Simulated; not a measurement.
# V_N-Be_Ga (+3) in a 54-atom cell of GaN (F-43m)

How does the lattice of GaN (F-43m) respond to V_N-Be_Ga at charge +3, and which states lie at the filling edge? The model is a cell of 54 host atoms with 1 site emptied and Be put on another atom's site.

Program: an electronic-structure code. Level of theory: plane-wave PAW DFT, r2SCAN and HSE06; relaxation and single points of a defect supercell at fixed charge in a uniform background. Results are calculated unless marked as measured.

Most raw output is cut from this account.

In doubt: the hybrid run may have settled on a false gap or state (step 4), so the values of those runs are not to be relied on.

### Step 1. Set-up

The cell holds 53 atoms: 26 Ga, 26 N and 1 Be. Cell: a = 9.542 Å, b = 9.542 Å, c = 9.542 Å, α = 60.0°, β = 60.0°, γ = 60.0°. It derives from GaN (space group F-43m). Nearest the centre at fractional (0.375, 0.542, 0.375): Be32 at 0.97 Å, N31 at 2.45 Å, N16 at 2.45 Å, Ga44 at 2.45 Å, Ga28 at 2.45 Å, N33 at 2.45 Å, Ga27 at 2.45 Å, N10 at 3.33 Å. The cell carries charge +3.

Structure file:

```xyz
53
Lattice="0.0000 6.7473 6.7473 6.7473 0.0000 6.7473 6.7473 6.7473 0.0000" Properties=species:S:1:pos:R:3 pbc="T T T"
Ga    0.0000    0.0000    0.0000
N     1.1245    1.1245    1.1245
Ga    2.2491    2.2491    0.0000
N     3.3736    3.3736    1.1245
Ga    4.4982    4.4982    0.0000
N     5.6227    5.6227    1.1245
Ga    2.2491    0.0000    2.2491
N     3.3736    1.1245    3.3736
Ga    4.4981    2.2491    2.2491
N     5.6228    3.3736    3.3736
Ga    6.7473    4.4982    2.2491
N     7.8719    5.6227    3.3736
Ga    4.4982    0.0000    4.4982
N     5.6227    1.1245    5.6227
Ga    6.7473    2.2491    4.4982
N     7.8719    3.3736    5.6227
Ga    8.9964    4.4982    4.4982
N    10.1209    5.6227    5.6227
Ga    0.0000    2.2491    2.2491
N     1.1245    3.3736    3.3736
Ga    2.2491    4.4981    2.2491
N     3.3736    5.6228    3.3736
Ga    4.4982    6.7473    2.2491
N     5.6227    7.8719    3.3736
Ga    2.2491    2.2491    4.4981
N     3.3736    3.3736    5.6228
Ga    4.4981    4.4981    4.4981
Ga    6.7473    6.7473    4.4981
N     7.8719    7.8719    5.6228
Ga    4.4982    2.2491    6.7473
N     5.6227    3.3736    7.8719
Be    6.7473    4.4981    6.7473
N     7.8719    5.6228    7.8719
Ga    8.9964    6.7473    6.7473
N    10.1209    7.8719    7.8719
Ga    0.0000    4.4982    4.4982
N     1.1245    5.6227    5.6227
Ga    2.2491    6.7473    4.4982
N     3.3736    7.8719    5.6227
Ga    4.4982    8.9964    4.4982
N     5.6227   10.1209    5.6227
Ga    2.2491    4.4982    6.7473
N     3.3736    5.6227    7.8719
Ga    4.4981    6.7473    6.7473
N     5.6228    7.8719    7.8719
Ga    6.7473    8.9964    6.7473
N     7.8719   10.1209    7.8719
Ga    4.4982    4.4982    8.9964
N     5.6227    5.6227   10.1209
Ga    6.7473    6.7473    8.9964
N     7.8719    7.8719   10.1209
Ga    8.9964    8.9964    8.9964
N    10.1209   10.1209   10.1209
```

The host's dielectric constants go in as inputs: 6.00 for the electrons alone, 10.56 with the ions, computed on the host (DFPT, PBEsol).

The cell's shortest repeat is 9.5 Å.

Spin is on, and the cell's moment is fixed at 1 μB.

### Step 2. Geometry, r2SCAN

Random displacements of about 0.05 Å break the site symmetry at the start, so that the relaxation can reach a distorted minimum if there is one. Forces are taken on a 2×2×2 shifted mesh. The cell holds 3 electrons fewer than the neutral one, with a uniform background that keeps it neutral on the whole. The electron count is odd, so at least one spin is unpaired; this run locks the moment at 1 μB.

qp3_M1.relax/input.yaml reads:

```yaml
crystal:
  lattice:
    - [0.0, 2.24909695, 2.24909695]
    - [2.24909695, 0.0, 2.24909695]
    - [2.24909695, 2.24909695, 0.0]
  atoms:
    - { symbol: Ga, position: [0.0, 0.0, 0.0] }
    - { symbol: "N", position: [0.25, 0.25, 0.25] }
  supercell: [3, 3, 3]
  defects: [{ vacancy: 27 }, { substitution: { at: 32, symbol: Be } }]
total_charge: 3
basis:
  ecutwfc: 500
  xc_grid: 2
hamiltonian:
  xc: r2scan
  pseudopotentials: { kind: paw, paw: { folder: soft_1 } }
kpoints:
  mp_grid: { grid: [2, 2, 2], shift: [0.5, 0.5, 0.5] }
magnetization:
  spin_polarized: true
  initial_magnetization: 1
  spin_locking: { lock_magnetization: hard }
scf:
  occupations: { method: fixed }
  max_iter: 100
output:
  forces: true
  charged_corrections:
    epsilon: 6.0
    static_epsilon: 10.56
    defect_position: [0.375, 0.541667, 0.375]
relax:
  f_tol: 0.02
  max_steps: 60
  random_displacement: { amplitude: 0.05, seed: 8913 }
checkpoint:
  write: "../qp3_M1.relax.run"
  compress: false
  write_wavefunctions: true
  write_every: 100000
```

Command:

```
$ dft run input.yaml --threads 32 --pin off --max-ram 84787MiB --backend cuda --events-out ev --progress --plain --runs-dir out --max-vram 78GiB
```

Run time: 16 s. Hardware: 1 × NVIDIA GB200 with 32 threads of Arm Neoverse V2, shared host; peak memory 3.4 GiB; 79 s of CPU time.

The steps of the relaxation:

```
step  energy less that of the first step (eV)  largest force component (eV/Å)
   1                                   0.0000                          2.1869
   2                                  -1.8241                          1.6175
   3                                  -3.4344                          0.9502
   4                                  -3.8947                          0.4074
   5                                  -3.9315                          0.0828
   6                                  -3.9315                          0.0840
   7                                  -3.9353                          0.0095
   8                                  -3.9353                          0.0096
```

The atoms that moved most (Å, from the sites as typed, ahead of the random displacement, the mean shift of all atoms taken out):

```
atom      dx      dy      dz  length
Be32   0.259  -0.255   0.259   0.447
Ga27  -0.214  -0.197  -0.215   0.361
Ga28   0.197   0.214  -0.214   0.361
Ga44  -0.214   0.214   0.197   0.361
 N33  -0.075  -0.092  -0.075   0.141
 N16  -0.076   0.072   0.089   0.137
 N31   0.089   0.072  -0.076   0.137
Ga30   0.054   0.020   0.016   0.060
```

The largest force component ends at 0.0096 eV/Å, within the tolerance of 0.02 eV/Å. The energy fell by 3.94 eV, counted from the randomly displaced start.

Neighbours of the ideal centre at the end:

```
atom  distance (Å)
Be32         1.418
 N16         2.322
 N31         2.329
 N33         2.331
Ga27         2.790
Ga28         2.793
Ga44         2.801
Ga15         3.277
Ga30         3.282
Ga17         3.284
Ga34         3.294
Ga48         3.296
Ga50         3.300
 N10         3.305
 N12         3.307
 N26         3.310
```

### Step 3. Levels and charges at this geometry

This run also reports how far each state near the gap is spread, and the spin density at the nuclei.

qp3_M1.semi/input.yaml reads:

```yaml
crystal:
  checkpoint: "../qp3_M1.relax.run"
  host: checkpoint
total_charge: 3
basis:
  ecutwfc: 500
  xc_grid: 2
hamiltonian:
  xc: r2scan
  pseudopotentials: { kind: paw, paw: { folder: soft_1 } }
kpoints:
  mp_grid: { grid: [2, 2, 2], shift: [0.5, 0.5, 0.5] }
magnetization:
  spin_polarized: true
  initial_magnetization: 1
  spin_locking: { lock_magnetization: hard }
scf:
  occupations: { method: fixed }
  max_iter: 100
output:
  forces: true
  charged_corrections:
    epsilon: 6.0
    static_epsilon: 10.56
    defect_position: [0.375, 0.541667, 0.375]
  eigenvalues: true
  eigenstates: { localisation: true }
  efg: {}
checkpoint:
  read: "../qp3_M1.relax.run"
  write: "../qp3_M1.semi.run"
  compress: false
  write_wavefunctions: false
  write_every: 100000
```

Run time: 4.9 s. Hardware: 1 × NVIDIA GB200 with 32 threads; peak memory 2.8 GiB.

From eigenstates.tsv, first k-point; energies on the run's zero. The participation number counts the atoms that a state is spread over, of 53; bands count from 0.

```
spin  band  energy (eV)  occupation  participation  largest share on  share
down   227        8.296        1.00           28.4               N20   0.07
down   228        8.300        1.00           28.1               N53   0.07
down   229        8.360        1.00           29.5               N16   0.07
down   230        8.486        1.00           34.1               N33   0.05
down   231        8.534        1.00           31.0               N33   0.07
down   232        8.931        1.00           28.9               N47   0.05
down   233        8.998        0.00           25.4               N18   0.07
down   234       10.465        0.00           11.6              Ga28   0.16
down   235       12.049        0.00           46.0              Ga27   0.05
down   236       13.024        0.00           15.7              Ga27   0.20
down   237       13.399        0.00           13.3              Ga28   0.17
  up   228        8.250        1.00           25.5               N53   0.08
  up   229        8.264        1.00           28.7               N16   0.08
  up   230        8.409        1.00           32.5               N33   0.06
  up   231        8.412        1.00           34.0               N33   0.05
  up   232        8.843        1.00           29.4               N47   0.05
  up   233        8.847        1.00           27.6               N18   0.06
  up   234       10.458        0.00           11.6              Ga28   0.16
  up   235       12.027        0.00           45.9              Ga27   0.05
  up   236       13.015        0.00           15.8              Ga27   0.20
  up   237       13.386        0.00           13.2              Ga28   0.17
  up   238       13.524        0.00           20.0              Ga27   0.17
```

The largest moments in the atoms' spheres: N49 0.07, N18 0.07, N14 0.07, N51 0.05, N35 0.05, N41 0.05 μB.

Contact couplings A = (2/3) μ0 ge μB gN μN ρs / (2S h), for each element's most abundant magnetic isotope:

```
atom  isotope  distance from the centre (Å)  contact spin density (e/Å³)  A (MHz)
Ga13     69Ga                          5.59                       -0.501    -79.9
Ga52     69Ga                          5.58                       -0.419    -66.7
Ga50     69Ga                          3.30                       -0.409    -65.1
Ga34     69Ga                          3.29                       -0.408    -65.1
Ga36     69Ga                          5.13                       -0.383    -61.1
 Ga5     69Ga                          5.13                       -0.383    -61.1
 Ga1     69Ga                          5.12                       -0.369    -58.9
Ga15     69Ga                          3.28                       -0.369    -58.8
Ga30     69Ga                          3.28                       -0.369    -58.8
Ga48     69Ga                          3.30                       -0.332    -53.0
```

### Step 4. Single point, HSE06

Exact exchange opens the gap and lessens the self-interaction that spreads bound carriers; this run is a single point, since a relaxation would cost many times more. This run also reports how far each state near the gap is spread, and the spin density at the nuclei.

qp3_M1.hybm/input.yaml, as its differences from qp3_M1.semi/input.yaml of step 3:

```diff
@@ -5,6 +5,6 @@
 basis:
-  ecutwfc: 500
+  ecutwfc: 420
   xc_grid: 2
 hamiltonian:
-  xc: r2scan
+  xc: hse06
   pseudopotentials: { kind: paw, paw: { folder: soft_1 } }
@@ -29,4 +29,3 @@
 checkpoint:
-  read: "../qp3_M1.relax.run"
-  write: "../qp3_M1.semi.run"
+  write: "../qp3_M1.hybm.run"
   compress: false
```

Run time: 25 s. Hardware: 1 × NVIDIA GB200 with 32 threads; peak memory 4.1 GiB; 3.7 min of CPU time.

Under HSE06 at a 2×2×2 shifted mesh the largest force component on this structure is 0.09 eV/Å.

The largest moments in the atoms' spheres: N49 0.08, N18 0.08, N14 0.07, N51 0.05, N35 0.05, N41 0.05 μB.

Contact couplings A = (2/3) μ0 ge μB gN μN ρs / (2S h), for each element's most abundant magnetic isotope:

```
atom  isotope  distance from the centre (Å)  contact spin density (e/Å³)  A (MHz)
Ga13     69Ga                          5.59                       -0.665   -106.0
Ga52     69Ga                          5.58                       -0.575    -91.6
Ga50     69Ga                          3.30                       -0.546    -87.1
Ga34     69Ga                          3.29                       -0.546    -87.1
Ga30     69Ga                          3.28                       -0.478    -76.1
```

From the caveats of place-levels on the HSE06 run of this state at a 2×2×2 shifted mesh, each cut to its opening words:

- charge +3 (1 μB): how wide its charge is, is not read beside other atoms or cores, and a band state would take no correction
- charge +3 (1 μB): a band-filling correction moves a carrier to the host's band edge, which changes its energy by -0.712 eV
- charge +3 (1 μB): its alignment with the host at atomic sites is doubtful: the mean over the far sites moves by -0.0638 eV from their farther parts to their nearer, more than [...]
- charge +3 (1 μB): the far atoms show a dipole or second moment of the defect's charge, for which the correction takes or leaves out 0.454 eV: further moments aren't read, and [...]
- charge +3 (1 μB): its displacements don't fall off away from the defect: farther atoms stand 0.014 Å off the host's places
- charge +3 (1 μB): filled levels lie above empty ones at the fixed electron count
- charge +3 (1 μB): flagged: frontier gap under zero transfer term shift
- charge +3 (1 μB): flagged: stability check not made

### Step 5. What came out

```
charge                                                                 : +3
total moment                                                           : 1.00 μB, locked in the input
energy gained in the first finished relaxation of this state as set up : 3.94 eV, from the randomly displaced start
largest displacement from the ideal sites (r2SCAN)                     : 0.45 Å
atoms nearest to the centre (r2SCAN)                                   : Be 1.42, N 2.32, N 2.33, N 2.33, Ga 2.79, Ga 2.79, Ga 2.80 Å
states at the filling edge (r2SCAN, 2×2×2 shifted mesh)                : highest filled above lowest empty
largest moment in an atom's sphere (r2SCAN, 2×2×2 shifted mesh)        : 0.07 μB on N49, 4.0 Å from the centre; 2 others come within a tenth of that
states at the filling edge (HSE06, 2×2×2 shifted mesh)                 : highest filled above lowest empty
largest moment in an atom's sphere (HSE06, 2×2×2 shifted mesh)         : 0.08 μB on N49, 4.0 Å from the centre; 2 others come within a tenth of that
```

**Reading.** At charge +3 the cell relaxes by 3.94 eV from its start (a figure that depends in part on that start) in its first finished relaxation; after the last one (r2SCAN) atoms stand up to 0.45 Å from the ideal sites. place-levels (HSE06) holds charge +3 at 1 μB, and puts (+3/+2) at -0.07 eV (with band filling) above the valence top, with a gap of 3.00 eV. The energy fell by 3.935 eV from the randomly displaced start; against the sites as typed, Be32 ends farthest off, by 0.45 Å, once the mean shift is taken out. Under r2SCAN at a 2×2×2 shifted mesh, the highest filled level lies above the lowest empty one, over k-points or spin channels, which fixed occupations don't describe. Under r2SCAN at a 2×2×2 shifted mesh, the place-levels run that reads this state adds a band-filling term of -0.84 eV, which it does where it finds carriers beyond a band edge of the host. Under r2SCAN the spin or a carrier reads as spread out; as far as it is, those hyperfine couplings shrink as the cell grows and aren't those of a centre alone. Under HSE06 at a 2×2×2 shifted mesh, the highest filled level lies above the lowest empty one, over k-points or spin channels, which fixed occupations don't describe. Under HSE06 at a 2×2×2 shifted mesh, the place-levels run that reads this state adds a band-filling term of -0.71 eV, which it does where it finds carriers beyond a band edge of the host. Under HSE06 the spin or a carrier reads as spread out; as far as it is, those hyperfine couplings shrink as the cell grows and aren't those of a centre alone. What this leaves open (r2SCAN results): r2SCAN makes the gap too small and tends to spread out bound carriers.

[Logs are printed without paths, hosts, clocks, repeated set-up lines and the standing remarks that a program may print on its own settings, such as how far it seeks lower states.]

[Hosts, paths, dates, database ids (printed as entryN), source tags and the programs' standing remarks are cut or masked in the printed files.]

[A defect's name tells the site on which it was built; relaxed atoms can leave that site.]

[For some hosts the program warned that the k-mesh of the response run may be too coarse for force constants and the static dielectric constant; such warnings are not shown here.]
